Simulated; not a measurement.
# MgH2O2 (model structure) sheet: optical absorption, part 2 of 2

A sheet has no bulk dielectric constant, so the results for MgH2O2 (model structure) are given per area. The structure is a model built here, which may or may not match a known phase.

DFT, PBE, plane-wave PAW, default files, scalar-relativistic, independent-particle optical response without local fields.

So far: The starting structure; Relaxation.

**3. Ground state and bands**

The self-consistent density comes first; it also tells whether there is a gap, which decides the occupations and the need for a Drude term.

This step: DFT, PBE, plane-wave PAW, default files, scalar-relativistic, ground state.

The cell differs from the one that the last finished run ended in (c 32.147 → 19.000 Å).

input.yaml reads:

```yaml
crystal:
  lattice:
    - [3.1858704094, 0.0108168484, 0.0]
    - [1.5832659986, 2.7646258422, 0.0]
    - [0.0, 0.0, 19.0]
  atoms:
    - { symbol: Mg, position: [0.331727042, 0.331727042, 0.5] }
    - { symbol: O, position: [0.665060967, 0.665060967, 0.4455672985] }
    - { symbol: O, position: [-0.001606883, -0.001606883, 0.5544327015] }
    - { symbol: H, position: [0.665089059, 0.665089059, 0.3948351458] }
    - { symbol: H, position: [0.998365025, 0.998365025, 0.6051648542] }
kpoints:
  mp_grid: { grid: [10, 10, 1] }
  band_path:
    path:
      - [0.0, 0.0, 0.0]
      - [0.33335433, -0.33335433, 0.0]
      - [0.66664567, 0.33335433, 0.0]
      - [0.5, 0.5, 0.0]
      - [0.0, 0.0, 0.0]
    npoints: 15
scf:
  occupations: { method: fermi_dirac, width: 0.05 }
  n_extra_bands: 9
hamiltonian:
  xc: pbe
  pseudopotentials: { kind: paw }
output:
  forces: true
  stress: true
  populations: true
  write_bands: true
```

Launch:

```
$ dft run input.yaml --threads 4 --pin off --max-ram 8192MiB --backend cpu --events-out ev --progress --plain --runs-dir out
```

Numbers of over 12 decimals in the logs are rounded to 6 here.

The log of the run:

```text
[...]
Crystal: 5 atoms, lattice volume = 167.022 Å³
Basis set: ecut = 420 eV, 3291 PW (Γ), exchange–correlation on 48×48×256 points (8 copies of the dense FFT grid, shifted against one another)
Bands: 21, of which v1, the nominal top of the filled ones, is band 12 counted from 1 (11 counted from 0)
Symmetry: 4 space group operations
[...]
k-points: 31 of 100
[...]
SCF iter   1: F=—  HF=-3094.014950 eV  |F-HF|=—  |Δ(HF+E_count)|=         —  Δρ=8.85e-4  dr2=3.79e-3  ethr=1.77e-3  ⟨swp⟩=6.1  Hψ=3536  notcnv=0  defer=8
[...]
SCF iter   6: F=-3094.014655 eV  HF=-3094.014655 eV  |F-HF|=1.21e-8  |Δ(HF+E_count)|=   1.23e-6  Δρ=3.12e-6  dr2=1.07e-8  ethr=4.17e-10  ⟨swp⟩=10.6  Hψ=3727  notcnv=0
SCF 1 converged in 6 iterations: F = -3094.014655 eV  dr2 = 1.07e-8
[...]
NSCF: frozen V_eff on 61 k-points
SCF converged after 6 iterations
Free energy (F): -3094.014655 eV
[...]
Internal energy: -3094.014655 eV  (E = F + TS)
E sigma→0 (E₀):  -3094.014655 eV
Fermi energy:    -0.998926 eV
[...]
--- Forces (eV/Å), atoms counted from 1 ---
  atom   1  Mg     0.00000000     0.00000000     0.00000000
  atom   2  O      0.00015116     0.00008797    -0.00047294
  atom   3  O     -0.00015116    -0.00008797     0.00047294
  atom   4  H     -0.00013383    -0.00007788     0.00052003
  atom   5  H      0.00013383     0.00007788    -0.00052003
  max |Σ_I F_I| component: 1.36e-20 eV/Å
--- Stress (GPa, compression-positive) ---
       -0.011788       0.001508       0.000213
        0.001508      -0.013502       0.000124
        0.000213       0.000124       0.000424
  P = ⅓ Tr σ = -0.0083 GPa (-0.083 kbar)
--- Band table (eV; the first three rows and the last of 31) ---
  k-point 0: bands = [... 8 lower, -3.2707, -3.2703, -2.7271, -2.7267, 0.6342, 1.0513, 2.0391, 2.9376, ... 5 higher]
  k-point 1: bands = [... 8 lower, -3.4729, -3.3223, -3.0095, -2.7553, 0.8914, 1.2279, 2.2478, 3.1303, ... 5 higher]
  k-point 2: bands = [... 8 lower, -3.9891, -3.5821, -3.4514, -2.8332, 1.5463, 1.7495, 2.8563, 3.6983, ... 5 higher]
  k-point 30: bands = [... 8 lower, -5.1880, -4.5540, -3.7575, -3.0435, 4.6843, 5.0302, 5.7258, 5.8030, ... 5 higher]
--- Löwdin populations: 5 sites ---
  site symbol       q [e]
     0     Mg      8.4166
     1      O      7.0585
     2      O      7.0585
     3      H      0.6223
     4      H      0.6223
  spilling = 0.009236 (of n_electrons = 24.000000)
```

It took 2.6 s on 4 threads of Intel Xeon Platinum 8375C at 2.90GHz (Ice Lake), shared host; peak memory 0.54 GiB; 9.4 s of CPU time.

This step gave:

| Item | Value |
| --- | --- |
| free energy | -3094.0147 eV |
| Fermi energy | -0.9989 eV |
| gap by band count | 3.361 eV |
| electrons | 24 |
| symmetry operations | 4 |
| gap on the k-mesh | 3.361 eV |
| gap on the path | 3.361 eV |
| least direct gap on the path | 3.361 eV |

There is a gap, 3.36 eV on the path, so no carriers' term is needed.

The electronic bands at the labelled points (eV, zero at the Fermi level; v1 is the highest filled band, c1 the lowest empty one):

| point | v4 | v3 | v2 | v1 | c1 | c2 | c3 | c4 |
| --- | --- | --- | --- | --- | --- | --- | --- | --- |
| Γ | -2.27 | -2.27 | -1.73 | -1.73 | 1.63 | 2.05 | 3.04 | 3.94 |
| 0.47 of the way | -3.23 | -3.15 | -2.48 | -2.04 | 3.19 | 3.31 | 4.50 | 5.31 |
| X | -4.13 | -3.23 | -3.23 | -2.90 | 6.90 | 6.90 | 8.07 | 8.18 |
| 0.47 of the way | -4.19 | -3.55 | -2.76 | -2.05 | 5.69 | 6.03 | 6.73 | 6.81 |
| A1 | -4.13 | -3.23 | -3.23 | -2.90 | 6.90 | 6.90 | 8.07 | 8.18 |
| 0.47 of the way | -4.14 | -3.42 | -3.07 | -2.44 | 6.16 | 6.37 | 7.14 | 7.22 |
| Y | -4.19 | -3.56 | -2.76 | -2.04 | 5.68 | 6.03 | 6.72 | 6.80 |
| 0.47 of the way | -3.40 | -2.94 | -2.55 | -1.90 | 3.14 | 3.29 | 4.47 | 5.28 |
| Γ | -2.27 | -2.27 | -1.73 | -1.73 | 1.63 | 2.05 | 3.04 | 3.94 |

**4. Spectrum**

The spectrum is a sum over vertical transitions between filled and empty bands at the fixed density, so many empty bands are needed.

This step: DFT, PBE, plane-wave PAW, default files, scalar-relativistic, independent-particle optical response without local fields.

input.yaml, the sections that differ from step 3:

```yaml
kpoints:
  mp_grid: { grid: [10, 10, 1] }
scf:
  occupations: { method: fixed }
output:
  optics:
    e_range: [0, 10]
    de: 0.05
    sigma: 0.1
    nscf_kmesh: { grid: [15, 15, 1] }
    bands: { spectra_wanted_up_to: 10 }
# crystal, hamiltonian: as in step 3
```

The log of the run:

```text
[...]
Crystal: 5 atoms, lattice volume = 167.022 Å³
Basis set: ecut = 420 eV, 3291 PW (Γ)
Bands: 17, of which v1, the nominal top of the filled ones, is band 12 counted from 1 (11 counted from 0)
Symmetry: 4 space group operations
[...]
k-points: 31 of 100
[...]
SCF iter   1: F=—  HF=-3094.014963 eV  |F-HF|=—  |Δ(HF+E_count)|=         —  Δρ=9.03e-4  dr2=3.80e-3  ethr=1.77e-3  ⟨swp⟩=4.6  Hψ=2270  notcnv=0  defer=93
[...]
SCF iter   9: F=-3094.014642 eV  HF=-3094.014642 eV  |F-HF|=5.00e-12  |Δ(HF+E_count)|=  5.64e-11  Δρ=2.54e-8  dr2=5.31e-13  ethr=1.00e-12  ⟨swp⟩=10.5  Hψ=2474  notcnv=0
SCF 1 converged in 9 iterations: F = -3094.014642 eV  dr2 = 5.31e-13
[...]
output.optics: what the bands over the 30 summed would add to eps1, eps2 and the energy-loss function is held between a lower and an upper bound (10 Lanczos steps). eps1, eps2 and their loss function (loss_summed_bands) are given on every row as the summed bands alone make them. Along an axis, on a row where the two bounds hold the loss function to about 1 % of the greater of itself and 0.5 % of |1/eps|, its cell (loss_completed) is given, with the completed eps1 and eps2 that it is formed of (a cell that is left empty reads nan in the table and null in the record). The two bounds hold it so along every axis on all 201 rows up to 10.000 eV. [rest of the remark cut]
SCF converged after 9 iterations
Free energy (F): -3094.014642 eV
[...]
Internal energy: -3094.014642 eV  (E = F + TS)
E sigma→0 (E₀):  -3094.014642 eV
Fermi energy:    -2.726717 eV
[...]
--- Band table (eV; the first three rows and the last of 31) ---
  k-point 0: bands = [... 8 lower, -3.2707, -3.2703, -2.7271, -2.7267, 0.6353, 1.0529, 2.0373, 2.9376, ... 1 higher]
  k-point 1: bands = [... 8 lower, -3.4729, -3.3223, -3.0095, -2.7553, 0.8926, 1.2295, 2.2460, 3.1303, ... 1 higher]
  k-point 2: bands = [... 8 lower, -3.9891, -3.5821, -3.4514, -2.8332, 1.5476, 1.7511, 2.8545, 3.6984, ... 1 higher]
  k-point 30: bands = [... 8 lower, -5.1880, -4.5540, -3.7575, -3.0435, 4.6856, 5.0318, 5.7265, 5.8034, ... 1 higher]
```

Run time: 20 s. Hardware: 4 threads; peak memory 0.91 GiB; 71 s of CPU time.

Read-outs, printed or worked out from the files:

```
static polarisability along x                         : 0.6331 Å
onset (0.5 % absorbance, or the direct gap if higher) : 3.362 eV
strongest absorbance peak                             : 8.614 eV
peak absorbance                                       : 2.881 %
least direct gap on the mesh                          : 3.362 eV
bands summed                                          : 30
spectra valid up to                                   : 14.32 eV
program's estimate of the k-sum error in Im epsilon   : 0.15 %
electrons in the f-sum                                : 5.826
```

The absorbance of the free sheet, E ∥ x or y by photon energy; read off at these points:

| photon energy (eV) | absorbance of the free sheet, E ∥ x or y (%) |
| --- | --- |
| 3.000 | 0 |
| 3.250 | 0.0597 |
| 3.500 | 0.968 |
| 3.750 | 0.800 |
| 4.000 | 0.667 |
| 4.250 | 0.610 |
| 4.500 | 0.717 |
| 4.750 | 0.716 |
| 5.000 | 0.746 |
| 5.250 | 0.660 |
| 5.500 | 0.598 |
| 5.750 | 0.557 |
| 6.000 | 0.534 |
| 6.250 | 0.808 |
| 6.450 | 1.45 |
| 6.500 | 1.45 |
| 6.750 | 1.33 |
| 7.000 | 1.25 |
| 7.250 | 1.21 |
| 7.500 | 1.22 |
| 7.750 | 1.34 |
| 8.000 | 1.02 |
| 8.250 | 0.948 |
| 8.500 | 2.63 |
| 8.600 | 2.88 |
| 8.750 | 2.84 |
| 9.000 | 2.75 |
| 9.250 | 2.60 |
| 9.500 | 2.69 |
| 9.750 | 2.55 |
| 10.000 | 2.73 |

Im polarisability per area, E ∥ x or y against photon energy; read off at these points:

| photon energy (eV) | Im polarisability per area, E ∥ x or y (Å) |
| --- | --- |
| 3.000 | 0 |
| 3.250 | 0.0288 |
| 3.500 | 0.438 |
| 3.750 | 0.338 |
| 4.000 | 0.263 |
| 4.250 | 0.227 |
| 4.500 | 0.252 |
| 4.750 | 0.239 |
| 5.000 | 0.236 |
| 5.250 | 0.199 |
| 5.500 | 0.172 |
| 5.750 | 0.153 |
| 6.000 | 0.140 |
| 6.250 | 0.205 |
| 6.450 | 0.359 |
| 6.500 | 0.355 |
| 6.750 | 0.314 |
| 7.000 | 0.284 |
| 7.250 | 0.264 |
| 7.500 | 0.258 |
| 7.750 | 0.275 |
| 8.000 | 0.203 |
| 8.250 | 0.182 |
| 8.500 | 0.498 |
| 8.600 | 0.542 |
| 8.750 | 0.525 |
| 9.000 | 0.493 |
| 9.250 | 0.454 |
| 9.500 | 0.457 |
| 9.750 | 0.421 |
| 10.000 | 0.441 |

The Re polarisability per area, E ∥ x or y by photon energy:

| photon energy (eV) | Re polarisability per area, E ∥ x or y (Å) |
| --- | --- |
| 0.00 | 0.633 |
| 0.25 | 0.634 |
| 0.50 | 0.635 |
| 0.75 | 0.639 |
| 1.00 | 0.643 |
| 1.25 | 0.649 |
| 1.50 | 0.657 |
| 1.75 | 0.667 |
| 2.00 | 0.679 |
| 2.25 | 0.696 |
| 2.50 | 0.719 |
| 2.75 | 0.753 |
| 3.00 | 0.811 |
| 3.25 | 0.987 |
| 3.50 | 0.853 |
| 3.75 | 0.661 |
| 4.00 | 0.626 |
| 4.25 | 0.654 |
| 4.50 | 0.621 |
| 4.75 | 0.638 |
| 5.00 | 0.591 |
| 5.25 | 0.589 |
| 5.50 | 0.608 |
| 5.75 | 0.640 |
| 6.00 | 0.692 |
| 6.25 | 0.821 |
| 6.50 | 0.700 |
| 6.75 | 0.641 |
| 7.00 | 0.633 |
| 7.25 | 0.644 |
| 7.50 | 0.669 |
| 7.75 | 0.656 |
| 8.00 | 0.701 |
| 8.25 | 0.836 |
| 8.50 | 0.959 |
| 8.75 | 0.755 |
| 9.00 | 0.689 |
| 9.25 | 0.695 |
| 9.50 | 0.714 |
| 9.75 | 0.712 |
| 10.00 | 0.888 |

**5. Static response with local fields**

A static field by perturbation theory: the induced potential is included, and the Born charges come with it.

This step: DFT, PBE, plane-wave PAW, default files, scalar-relativistic, static field response by perturbation theory with local fields.

input.yaml, the sections that differ from step 4:

```yaml
crystal:
  lattice:
    - [3.1858704094, 0.0108168484, 0.0]
    - [1.5832659986, 2.7646258422, 0.0]
    - [0.0, 0.0, 19.0]
  atoms:
    - { symbol: Mg, position: [0.331727042, 0.331727042, 0.5] }
    - { symbol: O, position: [0.665060967, 0.665060967, 0.4455672985] }
    - { symbol: O, position: [-0.001606883, -0.001606883, 0.5544327015] }
    - { symbol: H, position: [0.665089059, 0.665089059, 0.3948351458] }
    - { symbol: H, position: [0.998365025, 0.998365025, 0.6051648542] }
  periodic: [true, true, false]
dielectric: {}
# kpoints, scf, hamiltonian: as in step 4
# output: removed
```

The log of the run:

```text
[...]
Warning: crystal.symmetry: narrowed to the stabiliser of the run's FFT grids — unitary ops 4 → 2. A dielectric: run reduces its k-points by its symmetry operations and, unless it solves one direction alone, fills in the field directions that it does not solve by them, which is exact only for operations that map its FFT grids onto themselves: under any other, a row that it fills in would bear another direction's share of the grids' error, or an atom's Born charges a like atom's. Excluded: 2 operations. The run can therefore solve more perturbations, solve them on more k-points, or both, and cost more. [rest of the remark cut]
[...]
Crystal: 5 atoms, lattice volume = 279.476 Å³
Basis set: ecut = 420 eV, 5519 PW (Γ), exchange–correlation on 48×48×432 points (8 copies of the dense FFT grid, shifted against one another)
Bands: 17, of which v1, the nominal top of the filled ones, is band 12 counted from 1 (11 counted from 0)
Symmetry: 4 space group operations
k-points: 52 of 100 (irreducible under 1 space group operation, time reversal used)
[...]
SCF iter   1: F=—  HF=-3094.014873 eV  |F-HF|=—  |Δ(HF+E_count)|=         —  Δρ=7.20e-4  dr2=3.83e-3  ethr=1.77e-3  ⟨swp⟩=4.9  Hψ=3785  notcnv=0  defer=151
[...]
SCF iter   9: F=-3094.014765 eV  HF=-3094.014765 eV  |F-HF|=6.82e-12  |Δ(HF+E_count)|=  2.19e-10  Δρ=4.91e-8  dr2=3.17e-12  ethr=1.00e-12  ⟨swp⟩=13.1  Hψ=4496  notcnv=0
SCF 1 converged in 9 iterations: F = -3094.014765 eV  dr2 = 3.17e-12
[...]
DFPT response loops at Γ: preconditioner auto → none (the input reference at scf.mixing.eps_inf says where Resta's filter doesn't serve); β = 0.50; Broyden in place of MSR1
SCF converged after 9 iterations
Free energy (F): -3094.014765 eV
[...]
Internal energy: -3094.014765 eV  (E = F + TS)
E sigma→0 (E₀):  -3094.014765 eV
Fermi energy:    -4.574960 eV
[...]
--- Band table (eV; the first three rows and the last of 52) ---
  k-point 0: bands = [... 8 lower, -5.1189, -5.1185, -4.5753, -4.5750, -1.2108 (-1.2108°), -0.8059 (-0.8059°), 0.2281, 0.2842, ... 1 higher]
  k-point 1: bands = [... 8 lower, -5.3211, -5.1704, -4.8576, -4.6034, -0.9531 (-0.9531°), -0.6287 (-0.6288°), 0.4323, 0.4797, ... 1 higher]
  k-point 2: bands = [... 8 lower, -5.8373, -5.4302, -5.2996, -4.6814, -0.2975 (-0.2975°), -0.1054 (-0.1054°), 1.0340, 1.0649, ... 1 higher]
  k-point 51: bands = [... 8 lower, -7.0362, -6.4023, -5.6057, -4.8917, 2.8364, 3.1818 (3.1818°), 3.8810 (3.8810°), 3.9542, ... 1 higher]
  ° read free of the cell's end (the report's vacuum.weakly_bound_levels)
--- Dielectric response (ions clamped): 2 representative field directions + reference, on 52 of 100 k-points (Σ response iterations 14) ---
  ε∞ (high-frequency dielectric tensor):
        1.244193    -0.000004     0.000003
       -0.000004     1.244198     0.000002
        0.000003     0.000002     1.103842
  α∞ (the layer's polarisability for a field applied outside it; Å, Gaussian; ε∞ is over the cell's 31.793 Å):
        0.617801    -0.000010     0.000008
       -0.000010     0.617812     0.000005
        0.000008     0.000005     0.262716
  Born effective charges Z* (e; rows j = field, columns β = displacement):
    site 0:
         2.07522   -0.00004   -0.00004
        -0.00004    2.07527   -0.00002
        -0.00002   -0.00001    0.71627
    site 1:
        -1.38736    0.00001   -0.00001
         0.00001   -1.38737   -0.00001
        -0.00002   -0.00001   -0.38547
    site 2:
        -1.38736    0.00001   -0.00001
         0.00001   -1.38737   -0.00001
        -0.00002   -0.00001   -0.38547
    site 3:
         0.34974    0.00001    0.00003
         0.00001    0.34973    0.00002
         0.00003    0.00002    0.02733
    site 4:
         0.34974    0.00001    0.00003
         0.00001    0.34973    0.00002
         0.00003    0.00002    0.02733
  Z* charge neutrality: 2.448e-5 e pre-enforcement
  k-mesh period / interband length: 31.9 Å / 1.16 Å = 27.46 at k = (0.0000, 0.0000, 0.0000), direct gap 3.364 eV — 14 or more, which is no proof of convergence; an axis of the mesh has one division: compare the results on two meshes, or along an axis of vacuum in a longer cell
```

Wall time 25 s (4 threads); peak memory 1.2 GiB; 91 s of CPU time.

This step gave:

* static polarisability along x: 0.6178 Å

Polarisability per area with local fields (Å):

```
0.6178 0.0000 0.0000
0.0000 0.6178 0.0000
0.0000 0.0000 0.2627
```

Diagonal elements. Born, by row:

| atom | Z*xx (e) | Z*yy (e) | Z*zz (e) |
| --- | --- | --- | --- |
| Mg1 | 2.075 | 2.075 | 0.716 |
| O2 | -1.387 | -1.387 | -0.385 |
| O3 | -1.387 | -1.387 | -0.385 |
| H4 | 0.35 | 0.35 | 0.027 |
| H5 | 0.35 | 0.35 | 0.027 |

The principal values of the polarisability per area with local fields are 0.2627, 0.6178 and 0.6178 Å.

**6. Summary of results**

```
gap on the path                                                   : 3.36 eV
least direct gap on the path                                      : 3.36 eV
static polarisability along x                                     : 0.633 Å
onset (0.5 % absorbance, or the direct gap if higher)             : 3.36 eV
strongest absorbance peak                                         : 8.61 eV
peak absorbance                                                   : 2.88 %
static polarisability along x (static response with local fields) : 0.618 Å
```

In words: At this level (PBE, independent particles) the MgH2O2 sheet has a static in-plane polarisability of 0.63 Å (0.62 Å with local fields) and absorbs 0.0 % of green light at normal incidence. The gap on the path is direct, 3.36 eV. In the base run the highest peak of the absorbance is 2.9 % of normally incident light, at 8.61 eV (E ∥ x, up to 10 eV). With local fields and the functional's kernel the static response is 0.618 against 0.633 for independent particles (-2 %). In the base spectrum excitons and phonon-assisted transitions are missing, and so are local fields; PBE gaps are as a rule too small, which pulls the onset down and the polarisability up. In the base run ε includes the program's bounded estimate of what the bands above those summed add. In the base run the cell is 19.0 Å high, and the in-plane polarisability is (ε − 1) times that height over 4π; a run in another cell uses its own height.

[Logs are printed without paths, hosts, clocks, repeated set-up lines and the standing remarks that a program may print on its own settings, such as how far it seeks lower states.]

[Hosts, paths, dates, database ids (printed as entryN), source tags and the programs' standing remarks are cut or masked in the printed files.]
